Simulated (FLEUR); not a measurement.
# ErOF: which magnetic order is lowest, part 3 of 3

Aim: find out whether ErOF carries moments, and which collinear order costs least.

FLEUR MaX-R8.1; PBE with U = 6 eV on Er f; all-electron FLAPW, Dirac cores, scalar-relativistic bands.

So far. Step 2 (Order 1, typed as ferro ++): After 32 cycles the largest moment stands at 2.97 μB. Step 3 (Run 2 (antiferro +-)): It lies 0.204 meV a seeded atom under the first start, and its largest moment is 2.97 μB against 2.97 μB.

## 5. Spin–orbit coupling, moments along [001]

Level of this step: PBE with U = 6 eV on Er f; all-electron FLAPW, Dirac cores, scalar-relativistic bands with spin-orbit coupling (FLEUR).

Spin–orbit coupling ties the spins to the lattice and lets orbital moments form.

A new self-consistent run of the start antiferro +-, with the moments along z. Here n_mmp_mat seeds f states of whole m by Hund's three rules.

inp.xml

```
<?xml version="1.0" encoding="UTF-8" standalone="no"?>
<fleurInput fleurInputVersion="0.39">
   <comment>
      ErOF
   </comment>
   <calculationSetup>
      <cutoffs Kmax="4.05" Gmax="12.1" GmaxXC="12.1" numbands="190"/>
      <scfLoop itmax="130" minDistance="0.0001" maxIterBroyd="15" imix="Anderson" alpha="0.05" precondParam="0.0" spinf="2.0" sdNocoIR="T"/>
      <coreElectrons ctail="T" frcor="F" kcrel="0" coretail_lmax="0"/>
      <xcFunctional name="pbe" relativisticCorrections="F"/>
      <magnetism jspins="2"/>
      <soc l_soc="T" theta="0.0" phi="0.0" spav="F"/>
      <expertModes spex="0" secvar="F"/>
      <geometryOptimization l_f="F" forcealpha="1.0" forcemix="BFGS" epsdisp="0.00001" epsforce="0.00001"/>
      <ldaU l_linMix="F" mixParam="0.05" spinf="1.0"/>
   </calculationSetup>
   <cell>
      <bzIntegration valenceElectrons="70.0" mode="hist" fermiSmearingEnergy="0.00293995">
         <kPointListSelection listName="default-1"/>
         <xi:include xmlns:xi="http://www.w3.org/2001/XInclude" href="kpts.xml"> </xi:include>
      </bzIntegration>
      <xi:include xmlns:xi="http://www.w3.org/2001/XInclude" href="sym.xml"> </xi:include>
      <bulkLattice scale="1.0">
         <bravaisMatrix>
            <row-1>    3.5373970077248855     2.0423171145844496    11.7449599556820381</row-1>
            <row-2>   -3.5373970077248855     2.0423171145844496    11.7449599556820381</row-2>
            <row-3>    0.0000000000000000    -4.0846342293200779    11.7449599556631412</row-3>
         </bravaisMatrix>
      </bulkLattice>
   </cell>
   <atomSpecies>
      <species name="Erbium (Er3.000" element="Er" atomicNumber="68">
         <mtSphere radius="2.62" gridPoints="867" logIncrement="0.015"/>
         <atomicCutoffs lmax="10" lnonsphr="8"/>
         <electronConfig flipSpins="F">
            <coreConfig>(1s1/2) (2s1/2) (2p1/2) (2p3/2) (3s1/2) (3p1/2) (3p3/2) (4s1/2) (3d3/2) (3d5/2) (4p1/2) (4p3/2) (4d3/2) (4d5/2)</coreConfig>
            <valenceConfig>(5s1/2) (5p1/2) (5p3/2) (6s1/2) (4f5/2) (4f7/2)</valenceConfig>
            <stateOccupation state="(4f5/2)" spinUp="3.0" spinDown="2.1428571428571"/>
            <stateOccupation state="(4f7/2)" spinUp="4.0" spinDown="2.8571428571429"/>
         </electronConfig>
         <energyParameters s="6" p="6" d="5" f="4"/>
         <ldaU l="3" U="6.0" J="0.0" l_amf="F"/>
         <lo type="SCLO" l="0" n="5" eDeriv="0"/>
         <lo type="SCLO" l="1" n="5" eDeriv="0"/>
      </species>
      <species name="Erbium (Er-3.000" element="Er" atomicNumber="68">
         <mtSphere radius="2.62" gridPoints="867" logIncrement="0.015"/>
         <atomicCutoffs lmax="10" lnonsphr="8"/>
         <electronConfig flipSpins="F">
            <coreConfig>(1s1/2) (2s1/2) (2p1/2) (2p3/2) (3s1/2) (3p1/2) (3p3/2) (4s1/2) (3d3/2) (3d5/2) (4p1/2) (4p3/2) (4d3/2) (4d5/2)</coreConfig>
            <valenceConfig>(5s1/2) (5p1/2) (5p3/2) (6s1/2) (4f5/2) (4f7/2)</valenceConfig>
            <stateOccupation state="(4f5/2)" spinUp="2.1428571428571" spinDown="3.0"/>
            <stateOccupation state="(4f7/2)" spinUp="2.8571428571429" spinDown="4.0"/>
         </electronConfig>
         <energyParameters s="6" p="6" d="5" f="4"/>
         <ldaU l="3" U="6.0" J="0.0" l_amf="F"/>
         <lo type="SCLO" l="0" n="5" eDeriv="0"/>
         <lo type="SCLO" l="1" n="5" eDeriv="0"/>
      </species>
      <species name="Oxygen (O)" element="O" atomicNumber="8">
         <mtSphere radius="1.48" gridPoints="489" logIncrement="0.022"/>
         <atomicCutoffs lmax="6" lnonsphr="4"/>
         <electronConfig flipSpins="F">
            <coreConfig>(1s1/2)</coreConfig>
            <valenceConfig>(2s1/2) (2p1/2) (2p3/2)</valenceConfig>
            <stateOccupation state="(2p1/2)" spinUp="0.666667" spinDown="0.666667"/>
            <stateOccupation state="(2p3/2)" spinUp="1.333333" spinDown="1.333333"/>
         </electronConfig>
         <energyParameters s="2" p="2" d="3" f="4"/>
      </species>
      <species name="Fluorine (F)" element="F" atomicNumber="9">
         <mtSphere radius="1.78" gridPoints="589" logIncrement="0.018"/>
         <atomicCutoffs lmax="6" lnonsphr="4"/>
         <electronConfig flipSpins="F">
            <coreConfig>(1s1/2)</coreConfig>
            <valenceConfig>(2s1/2) (2p1/2) (2p3/2)</valenceConfig>
            <stateOccupation state="(2p1/2)" spinUp="0.833333" spinDown="0.833333"/>
            <stateOccupation state="(2p3/2)" spinUp="1.666667" spinDown="1.666667"/>
         </electronConfig>
         <energyParameters s="2" p="2" d="3" f="4"/>
      </species>
   </atomSpecies>
   <atomGroups>
      <atomGroup species="Erbium (Er3.000">
         <relPos label="                   1">-.2586478000 -.2586478000 -.2586478000</relPos>
         <force calculate="T" relaxXYZ="TTT"/>
      </atomGroup>
      <atomGroup species="Erbium (Er-3.000">
         <relPos label="                   2">.2586478000 .2586478000 .2586478000</relPos>
         <force calculate="T" relaxXYZ="TTT"/>
      </atomGroup>
      <atomGroup species="Oxygen (O)">
         <relPos label="                   3">-.3787414200 -.3787414200 -.3787414200</relPos>
         <force calculate="T" relaxXYZ="TTT"/>
      </atomGroup>
      <atomGroup species="Oxygen (O)">
         <relPos label="                   4">.3787414200 .3787414200 .3787414200</relPos>
         <force calculate="T" relaxXYZ="TTT"/>
      </atomGroup>
      <atomGroup species="Fluorine (F)">
         <relPos label="                   5">-.1305470100 -.1305470100 -.1305470100</relPos>
         <force calculate="T" relaxXYZ="TTT"/>
      </atomGroup>
      <atomGroup species="Fluorine (F)">
         <relPos label="                   6">.1305470100 .1305470100 .1305470100</relPos>
         <force calculate="T" relaxXYZ="TTT"/>
      </atomGroup>
   </atomGroups>
   <output dos="F" band="F" slice="F">
      <bandDOS minEnergy="-.5*Htr" maxEnergy="0.5*Htr" sigma="0.015" storeEVData="T"/>
      <plotting iplot="0" polar="F">
         <plot TwoD="T" vec1="  1.0  0.0  0.0" vec2="  0.0  1.0  0.0" vec3="  0.0  0.0  1.0" zero="  0.0  0.0  0.0" file="plot"/>
      </plotting>
      <moessbauerParams electricFieldGradient="F" isomerShift="F" coreHyperfine="F" valenceHyperfine="F"/>
   </output>
</fleurInput>
```

crystal.txt

```
ErOF
&input film=F cartesian=F /
1.87190988243  1.08074767449  6.21516515160
-1.87190988243  1.08074767449  6.21516515160
0.00000000000  -2.16149534906  6.21516515159
1.8897261246
1.0 1.0 1.0

6
68 0.74135220000  0.74135220000  0.74135220000 : 3.000
68 0.25864780000  0.25864780000  0.25864780000 : -3.000
8 0.62125858000  0.62125858000  0.62125858000
8 0.37874142000  0.37874142000  0.37874142000
9 0.86945299000  0.86945299000  0.86945299000
9 0.13054701000  0.13054701000  0.13054701000

&soc 0.0000000 0.0000000 /
&kpt div1=6 div2=6 div3=6 gamma=T /
```

Started as:

```sh
OMP_NUM_THREADS=1 inpgen -f crystal.txt > inpgen.log  # inp.xml is then edited as shown
OMP_NUM_THREADS=1 mpirun -n 4 fleur_MPI > fleur.log
```

Output:

```text
[banner, memory and clock lines left out]
Welcome to FLEUR        (www.flapw.de)
      MaX-Release 8.1          (www.max-centre.eu)

 ========== k-point set info ==========
 Selected k-point list: default-1
 k-point list type: mesh
 6 x 6 x 6
 Number of k points: 76

 [... set-up left out ...]
 Iteration:     1   Distance:      44.54705617 me/bohr^3
 Iteration:     2   Distance:      36.47477621 me/bohr^3
 Iteration:     3   Distance:      29.03913498 me/bohr^3
 Iteration:     4   Distance:      22.10917393 me/bohr^3
 Iteration:     5   Distance:       8.46581944 me/bohr^3
 Iteration:     6   Distance:       7.02819165 me/bohr^3
 Iteration:     7   Distance:       1.59862265 me/bohr^3
 Iteration:     8   Distance:       1.45923273 me/bohr^3
[... lines left out ...]
[... 13 iterations left out ...]
[... lines left out ...]
 Iteration:    28   Distance:       0.34550808 me/bohr^3
 Iteration:    29   Distance:       0.21999709 me/bohr^3
 Iteration:    30   Distance:       0.21785609 me/bohr^3
 Iteration:    31   Distance:       0.19718996 me/bohr^3
 Iteration:    32   Distance:       0.25634842 me/bohr^3
 Iteration:    33   Distance:       0.42196631 me/bohr^3

--- out.xml (last complete iteration) ---
<iteration numberForCurrentRun="   33" overallNumber="   33">
         [... left out ...]
         <bandgap value="3.3719422715" units="eV"/>
         <sumValenceSingleParticleEnergies value="-10.8202026401" units="Htr"/>
         <FermiEnergy value="0.2407933807" units="Htr"/>
         [... left out ...]
         <magneticMomentsInMTSpheres units="muBohr">
            <globalMagMoment atomType="1" vec="0.00000   0.00000   2.98132"/>
            <globalMagMoment atomType="2" vec="0.00000   0.00000  -2.98132"/>
            <globalMagMoment atomType="3" vec="0.00000   0.00000  -0.00124"/>
            <globalMagMoment atomType="4" vec="0.00000   0.00000   0.00124"/>
            <globalMagMoment atomType="5" vec="0.00000   0.00000  -0.00121"/>
            <globalMagMoment atomType="6" vec="0.00000   0.00000   0.00121"/>
         </magneticMomentsInMTSpheres>
         <orbitalMomentsInMTSpheres units="muBohr">
            <globalMagMoment atomType="1" vec="0.00000   0.00000   5.90735"/>
            <globalMagMoment atomType="2" vec="0.00000   0.00000  -5.90735"/>
            <globalMagMoment atomType="3" vec="0.00000   0.00000   0.00937"/>
            <globalMagMoment atomType="4" vec="0.00000   0.00000  -0.00937"/>
            <globalMagMoment atomType="5" vec="0.00000   0.00000   0.00337"/>
            <globalMagMoment atomType="6" vec="0.00000   0.00000  -0.00337"/>
         </orbitalMomentsInMTSpheres>
         [... left out ...]
         <totalEnergy value="   -26550.3017643747" units="Htr">
            <sumOfEigenvalues value="   -16233.2898157680">
               <coreElectrons value="-16222.4696131278"/>
               <valenceElectrons value="-10.8202026401"/>
            </sumOfEigenvalues>
         [... left out ...]
            <freeEnergy value="-26550.3017643747"/>
            <extrapolationTo0K value="-26550.3017643747"/>
         </totalEnergy>
         [... left out ...]
         <ldaUDensityMatrixConvergence>
            <distance spin="1" distance="0.032379"/>
            <distance spin="2" distance="0.032379"/>
         </ldaUDensityMatrixConvergence>
         <densityConvergence units="me/bohr^3">
            <chargeDensity spin="1" distance="0.2947854043"/>
            <chargeDensity spin="2" distance="0.2947853443"/>
            <overallChargeDensity distance="0.4117500414"/>
            <spinDensity distance="0.4219663150"/>
         </densityConvergence>
      </iteration>
```

Wall time 21 min (4 MPI ranks of Intel Xeon Platinum 8259CL at 2.50GHz (Skylake/Cascade Lake), shared host); peak memory 1.1 GiB.

The run was cut off at its time limit.

After 33 cycles the density distance stands at 0.42 me/bohr³, above the threshold of 0.0001.

## 6. Outcome

| Property | Result |
| --- | --- |
| lowest state found | antiferromagnetic (typed antiferro +-) |
| largest site spin moment | 2.97 μB |
| next finished state | ferromagnetic, 0.204 meV a seeded atom higher |

In words: The lowest state found is antiferromagnetic, reached from the start antiferro +-, with moments up to 2.97 μB. The two lowest states lie so close that the mesh, the functional or spin–orbit coupling could swap them. The self-consistent run with spin–orbit coupling gave no result. This is the lowest of 2 finished starts, no proof of the ground state. Open f shells have many stationary orbital fillings, so the state need not be the lowest, and spin-only moments miss the orbital part.

[Logs and program files are shortened in this print: banners, set-up blocks, solver, clock and traceback lines can be left out without a mark of their own.]

[Logs are printed without paths, hosts, clocks, repeated set-up lines and the standing remarks that a program may print on its own settings, such as how far it seeks lower states.]

[Hosts, paths, dates, database ids (printed as entryN), source tags and the programs' standing remarks are cut or masked in the printed files.]

[Where a cell is said to come from a database of computed structures, the database is the Materials Project.]
